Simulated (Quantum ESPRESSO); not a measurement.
**Optical response of BN**

It takes space group P6_3mc (No. 186, hexagonal). The conventional cell has a = 2.536 Å, b = 2.536 Å, c = 4.199 Å, α = 90.00°, β = 90.00°, γ = 120.00°. Nearest to N lie 4 B at 1.56 to 1.57 Å. B has 4 N at 1.56 to 1.57 Å nearest. Farther neighbours and most contacts between anions are not listed.

```
N B
1.0
     2.53600    0.00000    0.00000
    -1.26800    2.19624    0.00000
     0.00000    0.00000    4.19900
N B
2 2
Direct
  0.33333 0.66667 0.87500
  0.66667 0.33333 0.37500
  0.33333 0.66667 0.50000
  0.66667 0.33333 0.00000
```

| Property | Result |
| --- | --- |
| method | DFT, PBE, plane waves with norm-conserving potentials (PseudoDojo), scalar-relativistic, independent-particle optical response without local fields and without the non-local commutator (and 2 further levels or steps) |
| program | Quantum ESPRESSO 7.5 |
| settings of one run | response mesh 14×14×8, line width 0.3 eV, cutoff 90 Ry |
| cost | 4 runs, 5 min in all on 4 MPI ranks of Arm Neoverse N1, shared host (the runs of this entry) |
| notes | The database entry behind the starting cell has ideal inner coordinates that were not refined. The mesh misses the corner K of the hexagonal zone, so gaps read from it can be too wide where band edges lie there. Excitons and phonon-assisted transitions are missing, and so are local fields; PBE gaps are as a rule too small, which pulls the onset down and ε∞ up. epsilon.x leaves out the commutator of the non-local potential, so its intensities are off, as a rule too high. |
| electronic dielectric constant ε∞, mean over x, y and z (by symmetry where fewer were run) (independent particles) | 5.21 |
| main peak of Im epsilon, first axis | 11.4 eV |

At this level (PBE, independent particles) BN has a mean ε∞ = 5.21 and n = 2.27 at 1550 nm (E ∥ x), and Im ε peaks at 11.4 eV (E ∥ x). Distinct maxima of Im ε, read by a parabola through the highest points, lie at 10.72 eV (16), 11.41 eV (18) and 12.42 eV (13) for E ∥ x or y.

[Machine, clock, banner and «Message from routine» lines are left out of the logs.]

[Logs are printed without paths, hosts, clocks, repeated set-up lines and the standing remarks that a program may print on its own settings, such as how far it seeks lower states.]

[Hosts, paths, dates, database ids (printed as entryN), source tags and the programs' standing remarks are cut or masked in the printed files.]
